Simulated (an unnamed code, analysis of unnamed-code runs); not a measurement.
# The vacancy V_F in ScOF (P2_1/c) at charge 0

How does the lattice of ScOF (P2_1/c) respond to V_F at charge 0, and which states lie at the filling edge? The model is a cell of 96 host atoms with 1 F taken out.

Method: plane-wave PAW DFT, PBEsol; relaxation and single points of a defect supercell, in the unnamed code.

### Step 1. Starting point

The cell holds 95 atoms: 32 Sc, 32 O and 31 F. Its edges and angles: a = 10.308 Å, b = 11.472 Å, c = 10.427 Å, α = 94.5°, β = 100.0°, γ = 63.3°. It derives from ScOF (space group P2_1/c). Nearest the centre at fractional (0.140, 0.664, 0.330): Sc6 at 2.12 Å, Sc7 at 2.19 Å, Sc49 at 2.26 Å, O59 at 2.54 Å, F20 at 2.56 Å, F22 at 2.72 Å, F46 at 2.72 Å, F18 at 2.76 Å.

The host's dielectric constants go in as inputs: principal values (3.32, 3.97, 4.06) for the electrons alone, principal values (9.11, 14.46, 15.47) with the ions, from a response run on this crystal (DFPT, PBEsol) at that run's own cell.

The cell's shortest repeat is 10.3 Å.

Spin is on, and the cell's moment is fixed at 1 μB.

### Step 2. Relaxing the atoms, PBEsol

Each atom starts 0.08 Å or so off its site in a random direction. Forces are taken at the zone centre alone. The electron count is odd, so at least one spin is unpaired; this run locks the moment at 1 μB.

q0_M1.relax_smeared/input.yaml reads:

```yaml
crystal:
  lattice:
    - [5.15376289, 0.0, -0.00558087]
    - [5.15376289, 10.24897956, -0.00558087]
    - [-0.8992495, 0.0, 5.13529377]
  atoms:
    - { symbol: Sc, position: [0.45571843, 0.23601029, 0.28803466] }
    - { symbol: Sc, position: [0.95571843, 0.73601029, 0.28803466] }
    - { symbol: Sc, position: [0.32226099, 0.98601029, 0.21196534] }
    - { symbol: Sc, position: [0.82226099, 0.48601029, 0.21196534] }
    - { symbol: Sc, position: [0.04428157, 0.26398971, 0.71196534] }
    - { symbol: Sc, position: [0.54428157, 0.76398971, 0.71196534] }
    - { symbol: Sc, position: [0.17773901, 0.51398971, 0.78803466] }
    - { symbol: Sc, position: [0.67773901, 0.01398971, 0.78803466] }
    - { symbol: O, position: [0.17059756, 0.37310332, 0.01194354] }
    - { symbol: O, position: [0.67059756, 0.87310332, 0.01194354] }
    - { symbol: O, position: [0.3331958, 0.12310332, 0.48805646] }
    - { symbol: O, position: [0.8331958, 0.62310332, 0.48805646] }
    - { symbol: O, position: [0.32940244, 0.12689668, 0.98805646] }
    - { symbol: O, position: [0.82940244, 0.62689668, 0.98805646] }
    - { symbol: O, position: [0.1668042, 0.37689668, 0.51194354] }
    - { symbol: O, position: [0.6668042, 0.87689668, 0.51194354] }
    - { symbol: F, position: [0.27910227, 0.66363109, 0.65905992] }
    - { symbol: F, position: [0.77910227, 0.16363109, 0.65905992] }
    - { symbol: F, position: [0.14363556, 0.91363109, 0.84094008] }
    - { symbol: F, position: [0.64363556, 0.41363109, 0.84094008] }
    - { symbol: F, position: [0.22089773, 0.83636891, 0.34094008] }
    - { symbol: F, position: [0.72089773, 0.33636891, 0.34094008] }
    - { symbol: F, position: [0.35636444, 0.58636891, 0.15905992] }
    - { symbol: F, position: [0.85636444, 0.08636891, 0.15905992] }
  supercell: [2, 1, 2]
  defects: [{ vacancy: 16 }]
basis:
  ecutwfc: 420
  xc_grid: 2
hamiltonian:
  xc: pbesol
kpoints:
  mp_grid: { grid: [1, 1, 1] }
magnetization:
  spin_polarized: true
  initial_magnetization: 1
  spin_locking: { lock_magnetization: hard }
scf:
  occupations: { method: fermi_dirac, width: 0.01 }
  max_iter: 80
output:
  forces: true
  charged_corrections:
    epsilon: [[3.33, 0.0, -0.09], [0.0, 4.06, 0.0], [-0.09, 0.0, 3.96]]
    static_epsilon: [[9.23, 0.0, -0.78], [0.0, 15.47, 0.0], [-0.78, 0.0, 14.34]]
relax:
  f_tol: 0.01
  max_steps: 80
  random_displacement: { amplitude: 0.08, seed: 8 }
checkpoint:
  write: "../q0_M1.relax_smeared.run"
  compress: false
  write_wavefunctions: true
  write_every: 100000
```

On the command line:

```console
$ dft run input.yaml --threads 4 --pin off --max-ram 7536MiB --backend cpu --events-out ev --progress --plain --runs-dir out
```

Numbers of over 12 decimals in the logs are rounded to 6 here.

Log:

```text
[... repeated set-up lines and file paths are left out, and long positions are rounded to six places ...]
Engine: dft, x86_64-unknown-linux-gnu
Pseudopotentials: kind: paw
Pseudopotential: Sc, paw, valence charge 11, recommended cutoff 420 eV (normal), Sc.paw
Pseudopotential: O, paw, valence charge 6, recommended cutoff 420 eV (normal), O.paw
Pseudopotential: F, paw, valence charge 7, recommended cutoff 420 eV (normal), F.paw
Functional definition: PBEsol
  exchange = pbesol_x
  correlation = pbesol_c
Crystal: 95 atoms, lattice volume = 1084.796 Å³
Basis set: ecut = 420 eV, 21205 PW (Γ), exchange–correlation on 144×160×144 points (8 copies of the dense FFT grid, shifted against one another)
Bands: 476, of which v1, the nominal top of the filled ones, is band 381 counted from 1 (380 counted from 0)
Symmetry: 1 space group operations
k-points: 1
Non-local potential: Sc, projectors of the file, l = 0: 3, l = 1: 2, l = 2: 3, l = 3: 1
Non-local potential: O, projectors of the file, l = 0: 2, l = 1: 2, l = 2: 1
Non-local potential: F, projectors of the file, l = 0: 2, l = 1: 2, l = 2: 1
PAW form: soft (Blöchl's): semilocal exchange-correlation on the pseudo side does not see the compensation charge
PAW frozen core: Sc, regenerated for the run's functional, and the local potential with it (the file was generated under x = pbe(κ = 0.804, μ = 0.219515), c = pbe(β = 0.066725))
PAW frozen core: O, regenerated for the run's functional, and the local potential with it (the file was generated under x = pbe(κ = 0.804, μ = 0.219515), c = pbe(β = 0.066725))
PAW frozen core: F, regenerated for the run's functional, and the local potential with it (the file was generated under x = pbe(κ = 0.804, μ = 0.219515), c = pbe(β = 0.066725))
PAW one-centre angular grid: Sc, 590 points (default); XC on 64 Gauss nodes
PAW one-centre angular grid: O, 110 points (default); XC on 64 Gauss nodes
PAW one-centre angular grid: F, 110 points (default); XC on 64 Gauss nodes
Initial density: superposition of atomic densities (chi_scale 0.1, normalization cell, long waves kept (reshape's long-wave potential 0.42 eV rms))
Starting moments: Σ|m| = 1 μB on 95 of 95 sites
Initial wavefunctions: pseudopotential atomic-orbital guess
Functional: x = pbesol(κ = 0.804, μ = 0.123457), c = pbesol(β = 0.046)
SCF iter   1: F=—  HF=-110706.310718 eV  |F-HF|=—  |Δ(HF+E_count)|=         —  Δρ=1.83e-1 (↑1.83e-1 ↓1.83e-1)  dr2=2.22e3  dr2_m=1.49e-2  M=1.000 μB ∫|m|=1.012 μB  β_m=0.30  ethr=3.10e-3  ⟨swp⟩=6.0  Hψ=3144  notcnv=0  defer=120
preconditioner: auto → Kerker (q_TF=auto, 2.572 Å⁻¹)  [metal: Δε(μ)=0.017 eV  Ē_g=9.941 eV  σ=0.010 eV  W_gap=0.40  n_scr=322 (ndim 8)  ℏωp=25.3 eV  f_vac=0.000  D(μ)=77.73/eV (n_scr^D=852)]
spin=Collinear: Kerker preconditioning applied to the charge; magnetization (m = ρ↑ − ρ↓) channel mixes plain (no charge-response kernel on spin).
SCF iter   2: F=—  HF=-110548.849009 eV  |F-HF|=—  |Δ(HF+E_count)|=    1.57e2  Δρ=4.32e-2 (↑4.25e-2 ↓4.32e-2)  dr2=1.16e2  dr2_m=5.01e-2  M=1.000 μB ∫|m|=1.031 μB  β_m=0.29  ethr=3.10e-3  ⟨swp⟩=4.0  Hψ=2467  notcnv=0  defer=154
SCF iter   3: F=—  HF=-110531.734713 eV  |F-HF|=—  |Δ(HF+E_count)|=    1.71e1  Δρ=2.58e-2 (↑2.51e-2 ↓2.58e-2)  dr2=5.46e1  dr2_m=5.15e-2  M=1.000 μB ∫|m|=1.036 μB  β_m=0.52  ethr=3.10e-3  ⟨swp⟩=2.0  Hψ=1634  notcnv=0  defer=168
SCF iter   4: F=—  HF=-110518.919936 eV  |F-HF|=—  |Δ(HF+E_count)|=    1.28e1  Δρ=1.09e-2 (↑1.09e-2 ↓1.06e-2)  dr2=1.83e1  dr2_m=1.57e-2  M=1.000 μB ∫|m|=1.082 μB  β_m=0.56  ethr=3.10e-3  ⟨swp⟩=3.0  Hψ=1664  notcnv=0  defer=175
SCF iter   5: F=—  HF=-110513.912146 eV  |F-HF|=—  |Δ(HF+E_count)|=    5.01e0  Δρ=7.63e-3 (↑7.63e-3 ↓7.40e-3)  dr2=4.77e0  dr2_m=1.95e-2  M=1.000 μB ∫|m|=1.106 μB  β_m=0.73  ethr=2.40e-3  ⟨swp⟩=4.5  Hψ=1191  notcnv=0  defer=175
SCF iter   6: F=—  HF=-110513.028755 eV  |F-HF|=—  |Δ(HF+E_count)|=   8.83e-1  Δρ=4.88e-3 (↑4.70e-3 ↓4.88e-3)  dr2=1.62e0  dr2_m=1.51e-3  M=1.000 μB ∫|m|=1.052 μB  β_m=0.76  ethr=6.27e-4  ⟨swp⟩=4.0  Hψ=1122  notcnv=0  defer=176
SCF iter   7: F=—  HF=-110512.752200 eV  |F-HF|=—  |Δ(HF+E_count)|=   2.77e-1  Δρ=2.81e-3 (↑2.69e-3 ↓2.81e-3)  dr2=5.75e-1  dr2_m=3.06e-4  M=1.000 μB ∫|m|=1.043 μB  β_m=0.80  ethr=2.13e-4  ⟨swp⟩=5.0  Hψ=1009  notcnv=0  defer=176
SCF iter   8: F=—  HF=-110512.650358 eV  |F-HF|=—  |Δ(HF+E_count)|=   1.02e-1  Δρ=1.55e-3 (↑1.49e-3 ↓1.55e-3)  dr2=1.82e-1  dr2_m=8.76e-5  M=1.000 μB ∫|m|=1.038 μB  β_m=0.77  ethr=7.56e-5  ⟨swp⟩=4.0  Hψ=1127  notcnv=0  defer=176
SCF iter   9: F=—  HF=-110512.609736 eV  |F-HF|=—  |Δ(HF+E_count)|=   4.06e-2  Δρ=6.37e-4 (↑6.37e-4 ↓6.34e-4)  dr2=3.55e-2  dr2_m=3.56e-5  M=1.000 μB ∫|m|=1.036 μB  β_m=0.76  ethr=2.39e-5  ⟨swp⟩=6.5  Hψ=1271  notcnv=0  defer=176
SCF iter  10: F=—  HF=-110512.599708 eV  |F-HF|=—  |Δ(HF+E_count)|=   1.00e-2  Δρ=1.54e-4 (↑1.54e-4 ↓1.48e-4)  dr2=9.78e-4  dr2_m=1.33e-5  M=1.000 μB ∫|m|=1.035 μB  β_m=0.83  ethr=4.67e-6  ⟨swp⟩=7.5  Hψ=1282  notcnv=0  defer=176
SCF iter  11: F=—  HF=-110512.602445 eV  |F-HF|=—  |Δ(HF+E_count)|=   2.74e-3  Δρ=9.80e-5 (↑9.72e-5 ↓9.80e-5)  dr2=3.57e-4  dr2_m=1.37e-6  M=1.000 μB ∫|m|=1.035 μB  β_m=0.75  ethr=1.28e-7  ⟨swp⟩=2.5  Hψ=1605  notcnv=0  defer=176
SCF iter  12: F=—  HF=-110512.602454 eV  |F-HF|=—  |Δ(HF+E_count)|=   8.17e-6  Δρ=3.37e-5 (↑3.33e-5 ↓3.37e-5)  dr2=4.50e-5  dr2_m=2.07e-7  M=1.000 μB ∫|m|=1.036 μB  β_m=0.75  ethr=4.69e-8  ⟨swp⟩=2.5  Hψ=1280  notcnv=0  defer=176
SCF iter  13: F=—  HF=-110512.602467 eV  |F-HF|=—  |Δ(HF+E_count)|=   1.36e-5  Δρ=1.21e-5 (↑1.21e-5 ↓1.14e-5)  dr2=6.56e-6  dr2_m=4.64e-8  M=1.000 μB ∫|m|=1.036 μB  β_m=0.78  ethr=5.91e-9  ⟨swp⟩=2.5  Hψ=1226  notcnv=0  defer=176
SCF iter  14: F=-110512.602470 eV  HF=-110512.602471 eV  |F-HF|=5.88e-7  |Δ(HF+E_count)|=   3.54e-6  Δρ=6.99e-6 (↑6.83e-6 ↓6.99e-6)  dr2=1.77e-6  dr2_m=1.34e-8  M=1.000 μB ∫|m|=1.036 μB  ethr=3.29e-10  ⟨swp⟩=4.0  Hψ=2226  notcnv=0
SCF 1 converged in 14 iterations: F = -110512.602470 eV  dr2 = 1.77e-6
  greatest PAW one-centre occupation: 0.998 electrons in one spin orbital (limit 2), on the Sc atom at site 75 (counted from 0), in its partial waves of l = 0
relax step   1: F+E_penalty+E_count = -110512.60247008 eV  Δ(F+E_penalty+E_count) = +0.000e0 eV  max|allowed force component| = 1.999e0 eV/Å  Δτ_max = 0.0000 Å  (14 SCF iters, dr2 threshold 2.50e-6 eV, accepted)
[... the SCF cycles and remarks between the steps are left out from here to the last step ...]
relax step   2: F+E_penalty+E_count = -110515.52401683 eV  Δ(F+E_penalty+E_count) = -2.922e0 eV  max|allowed force component| = 1.014e0 eV/Å  Δτ_max = 0.1125 Å  (7 SCF iters, dr2 threshold 1.00e-4 eV, accepted)
relax step   3: F+E_penalty+E_count = -110516.38006115 eV  Δ(F+E_penalty+E_count) = -8.560e-1 eV  max|allowed force component| = 9.721e-2 eV/Å  Δτ_max = 0.1066 Å  (6 SCF iters, dr2 threshold 6.43e-5 eV, accepted)
relax step   4: F+E_penalty+E_count = -110516.39047317 eV  Δ(F+E_penalty+E_count) = -1.041e-2 eV  max|allowed force component| = 3.059e-2 eV/Å  Δτ_max = 0.0155 Å  (7 SCF iters, dr2 threshold 5.91e-7 eV, accepted)
SCF iter   1: F=—  HF=-110516.388666 eV  |F-HF|=—  |Δ(HF+E_count)|=         —  Δρ=1.41e-4 (↑1.41e-4 ↓1.36e-4)  dr2=5.28e-4  dr2_m=2.55e-6  M=1.000 μB ∫|m|=1.034 μB  β_m=0.30  ethr=6.39e-7  ⟨swp⟩=4.0  Hψ=2069  notcnv=0  defer=177
SCF iter   2: F=—  HF=-110516.388560 eV  |F-HF|=—  |Δ(HF+E_count)|=   1.06e-4  Δρ=9.34e-5 (↑9.34e-5 ↓9.04e-5)  dr2=2.21e-4  dr2_m=1.08e-6  M=1.000 μB ∫|m|=1.034 μB  β_m=0.56  ethr=6.94e-8  ⟨swp⟩=1.5  Hψ=1097  notcnv=0  defer=177
SCF iter   3: F=—  HF=-110516.388499 eV  |F-HF|=—  |Δ(HF+E_count)|=   6.12e-5  Δρ=2.00e-5 (↑2.00e-5 ↓2.00e-5)  dr2=1.15e-5  dr2_m=2.98e-8  M=1.000 μB ∫|m|=1.034 μB  β_m=0.55  ethr=2.90e-8  ⟨swp⟩=3.0  Hψ=1301  notcnv=0  defer=177
SCF iter   4: F=—  HF=-110516.390885 eV  |F-HF|=—  |Δ(HF+E_count)|=   2.39e-3  Δρ=7.22e-6 (↑7.22e-6 ↓7.02e-6)  dr2=1.36e-6  dr2_m=4.87e-9  M=1.000 μB ∫|m|=1.034 μB  β_m=0.67  ethr=1.51e-9  ⟨swp⟩=2.5  Hψ=1219  notcnv=0  defer=177
SCF iter   5: F=—  HF=-110516.390885 eV  |F-HF|=—  |Δ(HF+E_count)|=   2.21e-8  Δρ=1.85e-6 (↑1.85e-6 ↓1.84e-6)  dr2=1.45e-7  dr2_m=8.15e-10  M=1.000 μB ∫|m|=1.034 μB  β_m=0.74  ethr=1.79e-10  ⟨swp⟩=2.0  Hψ=1289  notcnv=0  defer=177
SCF iter   6: F=-110516.390885 eV  HF=-110516.390885 eV  |F-HF|=6.34e-9  |Δ(HF+E_count)|=   1.67e-8  Δρ=8.11e-7 (↑8.09e-7 ↓8.11e-7)  dr2=2.57e-8  dr2_m=7.04e-11  M=1.000 μB ∫|m|=1.034 μB  ethr=1.31e-11  ⟨swp⟩=4.5  Hψ=2249  notcnv=0
SCF 5 converged in 6 iterations: F = -110516.390885 eV  dr2 = 2.57e-8
relax step   5: F+E_penalty+E_count = -110516.39088472 eV  Δ(F+E_penalty+E_count) = -4.116e-4 eV  max|allowed force component| = 5.151e-3 eV/Å  Δτ_max = 0.0051 Å  (6 SCF iters, accepted)
NSCF: frozen V_eff on 1 k-points
the band table was solved once a step of the walk had ended and its energy, with any forces and stress, was formed, with the checks that follow a solve (3664 applications of the Hamiltonian). They found nothing against the state; [...]
SCF converged after 6 iterations
Stability checked in part: among states of this total moment the steps that led to this state did not find it unstable. No probe was made; neither looks for a lower state of another moment (fixed_total_moment; see scf.lower_state_search)
Magnetization: 1.0000 μB (381.0000 up, 380.0000 down)
Absolute magnetization: 1.0356 μB (∫|ρ↑−ρ↓|, with the PAW one-centre terms)
Spin contamination: 0.0012 ħ² per cell (⟨S²⟩ above its minimum at these occupations)
Per-site moments (μB) at R_I (Å): [(0.000104787, 0.850144), (0.000808662, 0.850986), (0.00239873, 0.848908), [... 92 left out ...]
Free energy (F): -110516.390885 eV
Harris-Foulkes:  -110516.390885 eV  (|F-HF|=6.34e-9)
Internal energy: -110516.390885 eV  (E = F + TS)
E sigma→0 (E₀):  -110516.390885 eV
Fermi energy:    11.369095 (↑ 11.425681, ↓ 9.614329) eV
--- Per-component energies (eV) ---
  E_band       = -5678.026874
  E_kinetic    = 20465.048898
  E_local      = -52489.028868  (includes V_loc(G=0)·N_el)
  E_nonlocal   = 6369.774736
  E_hartree    = 18578.625710
  E_xc         = -8156.693089
  E_vxc        = -10357.672030  (∫ρ·V_xc dr)
  E_paw        = -40662.320682  (= ΣΔE_a)
  E_vpaw       = -6823.541267  (= ΣTr[D̂ρ^β])
  E_aug_tail   = 0.143027  (compensation charges beyond the density's cutoff)
  E_ewald      = -54628.514354
  E_core_change = 6.573736  (= ΣΔE_core)
  E_smearing   = -0.000000  (= −TS)
  E_closure    = 0.000000  (closes the sum)
  Σ components = -110516.390885   (vs F -110516.390885, Δ=0.00e0)
--- Forces (eV/Å), atoms counted from 1 ---
  atom   1  Sc    -0.00037182     0.00339894    -0.00003367
  atom   2  Sc    -0.00069950    -0.00056914     0.00168157
  [... 3 atoms left out ...]
  atom   6  Sc    -0.00407698    -0.00221176    -0.00092730
  atom   7  Sc    -0.00047323     0.00110251    -0.00220450
  [... 6 atoms left out ...]
  atom  14  O      0.00100921    -0.00014108     0.00180004
  [... 3 atoms left out ...]
  atom  18  F     -0.00046761     0.00277935     0.00138150
  atom  19  F      0.00149730    -0.00132661     0.00225333
  atom  20  F      0.00193745     0.00292770    -0.00197405
  [... 1 atom left out ...]
  atom  22  F      0.00030223     0.00064029    -0.00162141
  [... 23 atoms left out ...]
  atom  46  F      0.00064595    -0.00134276     0.00176010
  [... 2 atoms left out ...]
  atom  49  Sc    -0.00092449    -0.00291005     0.00150527
  [... 9 atoms left out ...]
  atom  59  O     -0.00235818     0.00076248    -0.00063907
  [... 36 atoms left out ...]
  max |Σ_I F_I| component: 1.23e-4 eV/Å
--- Band table (eV) ---
  k-point 0 ↑: bands = ["-39.5947", "-39.5854", "-39.5764", "-39.5730", [... 468 left out ...] "13.9044", "13.9207", "14.0034", "14.0459"]
  k-point 0 ↓: bands = ["-39.5917", "-39.5833", "-39.5749", "-39.5718", [... 468 left out ...] "13.9255", "13.9371", "14.0336", "14.0634"]
--- Relaxed structure (5 steps of the walk, 5 accepted, 0 SCFs on fresh bases) ---
  F+E_penalty+E_count = -110516.39088472 eV   max|allowed force component| = 5.151e-3 eV/Å
  atoms:
    - { symbol: Sc, position: [0.226852, 0.235996, 0.144692] }
    - { symbol: Sc, position: [0.477866, 0.736235, 0.144177] }
    [... 3 atoms left out ...]
    - { symbol: Sc, position: [0.271855, 0.765277, 0.355798] }
    - { symbol: Sc, position: [0.088142, 0.512001, 0.395785] }
    [... 6 atoms left out ...]
    - { symbol: O, position: [0.412365, 0.627243, 0.493514] }
    [... 3 atoms left out ...]
    - { symbol: F, position: [0.071308, 0.911323, 0.421352] }
    - { symbol: F, position: [0.320078, 0.416347, 0.418142] }
    - { symbol: F, position: [0.111846, 0.834181, 0.173761] }
    [... 1 atom left out ...]
    - { symbol: F, position: [0.177105, 0.586887, 0.081183] }
    [... 23 atoms left out ...]
    - { symbol: F, position: [0.176821, 0.587907, 0.577247] }
    [... 2 atoms left out ...]
    - { symbol: Sc, position: [0.976914, 0.737834, 0.141769] }
    [... 9 atoms left out ...]
    - { symbol: O, position: [0.925239, 0.623166, 0.246107] }
    [... 36 atoms left out ...]
```

Wall time 60 s (4 threads of Intel Xeon 6975P-C (Granite Rapids), shared host); peak memory 3.2 GiB; 3.9 min of CPU time.

The steps of the relaxation:

| step | energy less that of the first step (eV) | largest force component (eV/Å) |
| --- | --- | --- |
| 1 | 0.0000 | 1.9991 |
| 2 | -2.9215 | 1.0144 |
| 3 | -3.7776 | 0.0972 |
| 4 | -3.7880 | 0.0306 |
| 5 | -3.7884 | 0.0052 |

The atoms that moved most (Å, from the sites as typed, ahead of the random displacement, the mean shift of all atoms taken out):

| atom | dx | dy | dz | length |
| --- | --- | --- | --- | --- |
| O59 | 0.093 | -0.001 | 0.020 | 0.096 |
| F20 | 0.005 | -0.024 | 0.033 | 0.041 |
| F19 | 0.008 | 0.026 | -0.025 | 0.037 |
| Sc49 | 0.011 | 0.017 | -0.024 | 0.031 |
| Sc7 | -0.013 | -0.022 | 0.017 | 0.031 |
| F18 | -0.011 | -0.025 | 0.008 | 0.029 |
| F46 | 0.006 | 0.014 | -0.024 | 0.029 |
| O32 | -0.019 | -0.013 | 0.014 | 0.027 |

The largest force component ends at 0.0052 eV/Å, within the tolerance of 0.01 eV/Å. The energy fell by 3.79 eV, counted from the randomly displaced start.

The atoms nearest to the centre after the run:

| atom | distance (Å) |
| --- | --- |
| Sc6 | 2.132 |
| Sc7 | 2.220 |
| Sc49 | 2.282 |
| O59 | 2.458 |
| F20 | 2.526 |
| F46 | 2.698 |
| F22 | 2.705 |
| F19 | 2.726 |
| F18 | 2.738 |

(Part 1 of 2 ends here.)

[Logs are printed without paths, hosts, clocks, repeated set-up lines and the standing remarks that a program may print on its own settings, such as how far it seeks lower states.]

[Hosts, paths, dates, database ids (printed as entryN), source tags and the programs' standing remarks are cut or masked in the printed files.]

[A defect's name tells the site on which it was built; relaxed atoms can leave that site.]

[For some hosts the program warned that the k-mesh of the response run may be too coarse for force constants and the static dielectric constant; such warnings are not shown here.]
